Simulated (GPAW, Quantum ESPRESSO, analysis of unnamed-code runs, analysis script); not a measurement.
**Where C_Al puts its levels in AlP (F-43m) (GPAW)**

Aim: transition levels and formation energies of C_Al in AlP (F-43m), from a cell of 54 host atoms with 1 Al taken out and 1 C put in.

Program: GPAW 26.7.0. Level of theory: GPAW plane-wave PAW DFT, PBEsol. Results are calculated unless marked as measured.

## (1) Set-up

The cell holds 54 atoms: 26 Al, 27 P and 1 C. Its edges and angles: a = 11.598 Å, b = 11.598 Å, c = 11.598 Å, α = 60.0°, β = 60.0°, γ = 60.0°. It derives from AlP (space group F-43m). Nearest the centre at fractional (0.333, 0.667, 0.667): C35 at 0.00 Å, P30 at 2.37 Å, P34 at 2.37 Å, P18 at 2.37 Å, P36 at 2.37 Å, Al23 at 3.87 Å, Al31 at 3.87 Å, Al5 at 3.87 Å.

Coordinates:

```xyz
54
Lattice="0.0000 8.2014 8.2014 8.2014 0.0000 8.2014 8.2014 8.2014 0.0000" Properties=species:S:1:pos:R:3 pbc="T T T"
Al    0.0000    0.0000    0.0000
P     1.3669    1.3669    1.3669
Al    2.7338    2.7338    0.0000
P     4.1007    4.1007    1.3669
Al    5.4676    5.4676    0.0000
P     6.8345    6.8345    1.3669
Al    2.7338    0.0000    2.7338
P     4.1007    1.3669    4.1007
Al    5.4676    2.7338    2.7338
P     6.8345    4.1007    4.1007
Al    8.2014    5.4676    2.7338
P     9.5683    6.8345    4.1007
Al    5.4676    0.0000    5.4676
P     6.8345    1.3669    6.8345
Al    8.2014    2.7338    5.4676
P     9.5683    4.1007    6.8345
Al   10.9352    5.4676    5.4676
P    12.3020    6.8345    6.8345
Al    0.0000    2.7338    2.7338
P     1.3669    4.1007    4.1007
Al    2.7338    5.4676    2.7338
P     4.1007    6.8345    4.1007
Al    5.4676    8.2014    2.7338
P     6.8345    9.5683    4.1007
Al    2.7338    2.7338    5.4676
P     4.1007    4.1007    6.8345
Al    5.4676    5.4676    5.4676
P     6.8345    6.8345    6.8345
Al    8.2014    8.2014    5.4676
P     9.5683    9.5683    6.8345
Al    5.4676    2.7338    8.2014
P     6.8345    4.1007    9.5683
Al    8.2014    5.4676    8.2014
P     9.5683    6.8345    9.5683
C    10.9352    8.2014    8.2014
P    12.3020    9.5683    9.5683
Al    0.0000    5.4676    5.4676
P     1.3669    6.8345    6.8345
Al    2.7338    8.2014    5.4676
P     4.1007    9.5683    6.8345
Al    5.4676   10.9352    5.4676
P     6.8345   12.3020    6.8345
Al    2.7338    5.4676    8.2014
P     4.1007    6.8345    9.5683
Al    5.4676    8.2014    8.2014
P     6.8345    9.5683    9.5683
Al    8.2014   10.9352    8.2014
P     9.5683   12.3020    9.5683
Al    5.4676    5.4676   10.9352
P     6.8345    6.8345   12.3020
Al    8.2014    8.2014   10.9352
P     9.5683    9.5683   12.3020
Al   10.9352   10.9352   10.9352
P    12.3020   12.3020   12.3020
```

Known beforehand: the electronic dielectric constant, 8.58, and the static one, 10.80, from a response run on this crystal (DFPT, PBEsol, ph.x of Quantum ESPRESSO) at that run's own cell.

The cell's shortest repeat is 11.6 Å.

## (2) GPAW: the charge states

Each charge needs its own total energy at its own relaxed structure. GPAW starts from the structures that Quantum ESPRESSO relaxed in the same cell. A uniform background keeps charged cells neutral.

Method: GPAW plane-wave PAW DFT, PBEsol. One state in full; the table below says how the others differ.

File run.py:

```python
import numpy as np
from ase.io import read, write
from ase.parallel import parprint, world
from gpaw import GPAW, PW
from gpaw import setup_paths
from ase.optimize import BFGS

setup_paths.insert(0, '.')
atoms = read('POSCAR')
calc = GPAW(mode=PW(550),
            xc='PBEsol',
            kpts=[[0.25, 0.25, 0.25]],
            charge=1,
            occupations={'name': 'fermi-dirac', 'width': 0.001},
            nbands=116,
            convergence={'density': 1e-05, 'forces': 0.001},
            maxiter=150,
            symmetry='off',
            txt='gpaw.txt')
atoms.calc = calc
opt = BFGS(atoms, trajectory='relax.traj', logfile='-')
done = opt.run(fmax=0.025, steps=80)
parprint('Converged:', done)
energy = atoms.get_potential_energy()
forces = atoms.get_forces()
parprint(f'Energy: {energy:.6f} eV, largest force {np.linalg.norm(forces, axis=1).max():.4f} eV/A')
calc.write('gs.gpw')
write('final.xyz', atoms)
for s in range(calc.get_number_of_spins()):
    parprint('Levels (eV), spin', s, calc.get_eigenvalues(kpt=0, spin=s)[-16:].round(3))
field = calc.get_electrostatic_potential()
if world.rank == 0:
    np.save('potential.npy', field)
field = calc.get_pseudo_density()
if world.rank == 0:
    np.save('density.npy', field)
```

File POSCAR:

```
Al P  Al P  Al P  Al P  Al P  Al P  Al P  Al P  Al P  Al P  Al P  Al P  Al P  Al P  Al P  Al P  Al P  C  P  Al P  Al P  Al P  Al P  Al P  Al P  Al P  Al P  Al P 
 1.0000000000000000
     0.0000000000000000    8.2013631478790092    8.2013631478790092
     8.2013631478790092    0.0000000000000000    8.2013631478790092
     8.2013631478790092    8.2013631478790092    0.0000000000000000
 Al  P   Al  P   Al  P   Al  P   Al  P   Al  P   Al  P   Al  P   Al  P   Al  P   Al  P   Al  P   Al  P   Al  P   Al  P   Al  P   Al  P   C   P   Al  P   Al  P   Al  P   Al  P   Al  P   Al  P   Al  P   Al  P   Al  P  
   1   1   1   1   1   1   1   1   1   1   1   1   1   1   1   1   1   1   1   1   1   1   1   1   1   1   1   1   1   1   1   1   1   1   1   1   1   1   1   1   1   1   1   1   1   1   1   1   1   1   1   1   1   1
Direct
 -0.0008686938376973  0.0006951956645963  0.0006873582117470
  0.0834371141350525  0.0833459257192075  0.0833387275524769
[... 10 atom lines left out ...]
  0.0076034983537041  0.6645061030704120 -0.0035420630338919
[... 4 atom lines left out ...]
  0.1221791765665488  0.7374293369317604  0.7367561544660500
[... 4 atom lines left out ...]
  0.3307922947929242 -0.0031409852630130  0.6643390202345403
[... 1 atom line left out ...]
  0.3308026591683307  0.3413982361592894 -0.0034076967918165
[... 4 atom lines left out ...]
  0.4032665816980686  0.4564143857442508  0.7370080191380693
  0.3306875306453519  0.6643227299850215 -0.0032656103686551
[... 2 atom lines left out ...]
  0.4034563417927255  0.7371547273259348  0.4556386154401442
  0.3324908392641150  0.6666859158718411  0.6660481006449154
  0.4026210038240042  0.7370064244989976  0.7366697251124065
[... 10 atom lines left out ...]
  0.6626641524157455  0.3415421624817621  0.6644753732142541
[... 3 atom lines left out ...]
  0.6629895982691727  0.6645940807690762  0.3408488426659587
[... 1 atom line left out ...]
  0.6625679496188733  0.6645518004978612  0.6645085665961440
  0.7506428030402105  0.7495887470537108  0.7493956765869557
```

Run with:

```bash
gpaw-setup -f PBEsol Al C P
OMP_NUM_THREADS=1 mpirun -n 4 gpaw python run.py > stdout
```

Log:

```text
[shortened: banners, details of potentials and solvers, and blank lines are left out]
Input parameters:
  mode=PW(ecut=550.0),
  charge=1,
  convergence={'density': 1e-05, 'forces': 0.001},
  kpts=KPoints(kpts=array([[0.25, 0.25, 0.25]])),
  maxiter=150,
  nbands=116,
  occupations=Occupations(name='fermi-dirac', width=0.001),
  symmetry=Symmetry(point_group=False, time_reversal=False),
  xc=XC(name='PBEsol')
Atoms  # Å, Bohr magnetons
|    | symbol |         x |         y |         z |    initial magnetic moments |
|  0 |     Al |  0.011339 | -0.001487 | -0.001423 | ( 0.0000,  0.0000,  0.0000) |
[...]
Unit cell  # Å
| periodic |        x |        y |        z |   lengths |    angles |
|      yes | 0.000000 | 8.201363 | 8.201363 | 11.598479 | 60.000000 |
|      yes | 8.201363 | 0.000000 | 8.201363 | 11.598479 | 60.000000 |
|      yes | 8.201363 | 8.201363 | 0.000000 | 11.598479 | 60.000000 |
Number of symmetries: 1
|   | kind |            matrix            |
| 0 |  E   |  1, 0, 0,  0, 1, 0,  0, 0, 1 |
BZ-sampling:
  Number of BZ points: 1
  Number of IBZ points: 1
K-points  # in reciprocal-cell coordinates
|   |                                coordinates |     weight |
| 0 | (  0.25000000,   0.25000000,   0.25000000) | 1.00000000 |
Plane wave coefficients: 32295
Cutoff: 550.0 eV
Spin-components: 1 (collinear spins)
Bands:           116
Projectors:      270
Spin-degeneracy: 2
Datatype:        complex128
Density:
  Valence electrons: 217.0
  Components: 1
  Grid points: [63 63 63]
  Charge: 1.0  # |e|
Potential:
  Grid points: [63 63 63]
species:
  Al:
    valence: 3
[...]
|iter:   2| | -304.051011 | -1.96 | -0.77 |      |
|iter:   3| | -298.707272 | -1.12 | -0.80 |      |
|iter:   4| | -300.990223 | -0.60 | -1.41 |      |
[...]
|iter:  13| | -296.961004c| -7.76c| -4.41 |      |
|iter:  14| | -296.961004c| -7.89c| -4.83 |      |
|iter:  15| | -296.961004c| -8.36c| -5.19c|      |
|iter:  16| | -296.961004c| -9.17c| -5.56c|-3.71c|
Converged in 16 steps
[...]
Energy contributions relative to reference atoms: (reference = -423112.359921)
Energy contributions:
  Kinetic:         316.796015
  Coulomb:        -289.281903
  Zero:             -0.489143
  External:          0.000000
  Xc:             -323.985973
  Entropy:          -0.000000
[...]
Free energy:    -296.961004
  Extrapolated:   -296.961004
[...]
Fermi level: 4.255
[...]
| band index |      eig [eV] | occ [0-2] |
|          0 |        -9.514 |     2.000 |
[...]
Gap: 0.931 eV
[...]
Forces  # eV/Ang
|        x |        y |        z |
|  0.00029 | -0.00051 |  0.00084 |  # Al   0
[...]
SCF iterations
|iter     | |      energy | eigst |  dens |force |
[...]
Converged in 9 steps
[...]
Energy contributions relative to reference atoms: (reference = -423112.359921)
Energy contributions:
  Kinetic:         316.682164
  Coulomb:        -289.199200
  Zero:             -0.488945
  External:          0.000000
  Xc:             -323.955885
  Entropy:          -0.000000
[...]
Free energy:    -296.961866
  Extrapolated:   -296.961866
[...]
Fermi level: 4.255
[...]
| band index |      eig [eV] | occ [0-2] |
|          0 |        -9.505 |     2.000 |
[...]
Gap: 0.923 eV
[...]
Forces  # eV/Ang
|        x |        y |        z |
|  0.00947 | -0.00213 | -0.00112 |  # Al   0
[key lines of the parts left out:]
dipole moment: (-70.626672, -9.210852, -93.044240)  # |e|*Ang
```

The job ended after 2.6 min (4 MPI ranks of Arm Neoverse V1, shared host; peak memory 1.7 GiB; 11 min of CPU time).

The runs, on 4 MPI ranks of Arm Neoverse V1, shared host:

| charge | moment held (μB) | k-points | occupations | outcome | force calls | largest force component (eV/Å) | time |
| --- | --- | --- | --- | --- | --- | --- | --- |
| +1 | no spin | one point at (¼, ¼, ¼) | 0.001 eV wide | converged | 3 | 0.014 | 2.6 min |
| +1 | no spin | 2×2×2 shifted by half a step | 0.001 eV wide | converged | 1 | 0.095 | 11 min |
| 0 | 1 | one point at (¼, ¼, ¼) | 0.001 eV wide | converged | 1 | 0.018 | 3 min |
| 0 | 1 | 2×2×2 shifted by half a step | 0.001 eV wide | converged | 1 | 0.15 | 22 min |

## (3) Corrections and levels

A charged cell interacts with its periodic copies and the background. The energy of a point charge, screened by the host's static dielectric constant, removes the leading part. The potential at far atoms (Gaussian weight of 0.7 Å), less the host's and less the model's, gives a shift, which enters times the charge.

The host is the defect-free supercell at the same k-points; band edges come from the unit cell, dense mesh. Chemical potentials: Al (fcc), C (diamond) and P (black phosphorus), in the same program.

GPAW, by state, in eV:

| charge | moment (μB) | energy over the host, electrons at the valence top | point-charge term | shift at far sites | its spread | correction |
| --- | --- | --- | --- | --- | --- | --- |
| +1 | 0 | -1.719 | 0.186 | -0.014 | 0.023 | 0.172 |
| 0 | 1 | -0.587 | 0.000 | 0.019 | 0.030 | 0.000 |

Potentials at atomic sites for charge +1, some of the atoms:

| atom | distance from the model charge, at the starting site (Å) | potential less the host's (eV) | point-charge model (eV) |
| --- | --- | --- | --- |
| P36 | 1.985 | -0.466 | -0.309 |
| P18 | 2.002 | -0.478 | -0.303 |
| Al31 | 3.799 | -0.040 | -0.016 |
| Al13 | 3.802 | -0.041 | -0.016 |
| Al5 | 3.806 | -0.041 | -0.015 |
| Al33 | 3.816 | -0.035 | -0.015 |
| P22 | 4.540 | -0.028 | 0.028 |
| P14 | 4.542 | -0.028 | 0.028 |
| P4 | 4.543 | -0.018 | 0.028 |
| P16 | 4.548 | -0.017 | 0.028 |
| Al1 | 5.479 | 0.037 | 0.063 |
| Al7 | 5.481 | 0.043 | 0.063 |
| P20 | 5.952 | 0.058 | 0.052 |
| P50 | 5.955 | 0.058 | 0.052 |
| Al27 | 6.692 | 0.018 | 0.063 |
| Al37 | 6.694 | 0.070 | 0.063 |
| P44 | 7.101 | 0.054 | 0.077 |
| P38 | 7.101 | 0.052 | 0.077 |

Levels between the charges obtained, the lowest state of each, in eV from the valence top:

| level | corrected | uncorrected |
| --- | --- | --- |
| (+1/0) | 0.959 | 1.131 |

Limit set by the element alone; other compounds of these elements are not counted. Chemical potentials from the elements' reference states: Al 0.00 eV, P -1.14 eV, C 0.00 eV. Formation energy by charge state (Al-rich; gap 1.45 eV):

| charge | at valence top (eV) | at conduction bottom (eV) | correction included (eV) |
| --- | --- | --- | --- |
| +1 | 3.98 | 5.42 | 0.17 |
| 0 | 4.94 | 4.94 | 0.00 |

Fermi level (eV), lowest formation energy (eV) and a bar from the least value:
```
     0.00       3.98 
     0.13       4.11 ####
     0.26       4.24 ########
     0.39       4.37 ############
     0.53       4.50 ################
     0.66       4.64 #####################
     0.79       4.77 #########################
     0.92       4.90 #############################
     1.05       4.94 ##############################
     1.18       4.94 ##############################
     1.31       4.94 ##############################
     1.45       4.94 ##############################
```

Limit set by the element alone; other compounds of these elements are not counted. Chemical potentials from the elements' reference states: P 0.00 eV, Al -1.14 eV, C 0.00 eV. Formation energies (P-rich), with the Fermi level at the valence top and at the conduction bottom (gap 1.45 eV):

| charge | at valence top (eV) | at conduction bottom (eV) | correction included (eV) |
| --- | --- | --- | --- |
| +1 | 2.84 | 4.28 | 0.17 |
| 0 | 3.80 | 3.80 | 0.00 |

```
Fermi level (eV)  lowest formation energy (eV)
            0.00                          2.84
            0.13                          2.97
            0.26                          3.10
            0.39                          3.23
            0.53                          3.36
            0.66                          3.49
            0.79                          3.63
            0.92                          3.76
            1.05                          3.80
            1.18                          3.80
            1.31                          3.80
            1.45                          3.80
```

## (4) Summary of results

```json
{"gap of the host": "1.45 eV", "level (plus 1/0)": "0.96 eV above the valence top", "formation energy at charge plus 1, Fermi level at the valence top, the exchanged atoms from their elements": "3.98 eV", "formation energy at charge 0, Fermi level at the valence top, the exchanged atoms from their elements": "4.94 eV"}
```

With GPAW, C_Al has (+1/0) at 0.96 eV above the valence top, in a gap of 1.45 eV (charges 0 to +1 were run). The largest correction, 0.172 eV at charge +1, is 0.186 eV from the point charge and -0.014 eV from the shift. At charge 0, the lowest that was run, an empty one-electron level stands about 0.9 eV above the valence top, so further levels may lie in the gap at charges that weren't run. At the relaxations' single k-point the defect-free supercell missed the unit cell's energy by 0.09 eV an atom, so the energies were taken again on a 2×2×2 mesh, where forces reach 0.15 eV/Å: the structures are not quite minima there. The foreign element is taken from its own standard phase; compounds that it forms with the host's elements would lower its chemical potential, for oxides and fluorides by several eV, and raise these energies as much. Keep in mind: PBEsol makes the gap too small and tends to spread out bound carriers; force components of up to 0.15 eV/Å remain in a run at the final settings.

[Logs are printed without paths, hosts, clocks, repeated set-up lines and the standing remarks that a program may print on its own settings, such as how far it seeks lower states.]

[Hosts, paths, dates, database ids (printed as entryN), source tags and the programs' standing remarks are cut or masked in the printed files.]

[Where a table of states has a column of steps, it counts the stored structures, which are thinned; the runs took as many ionic steps or more.]

[For some hosts the program warned that the k-mesh of the response run may be too coarse for force constants and the static dielectric constant; such warnings are not shown here.]

[This study's Quantum ESPRESSO runs used version 7.5.]
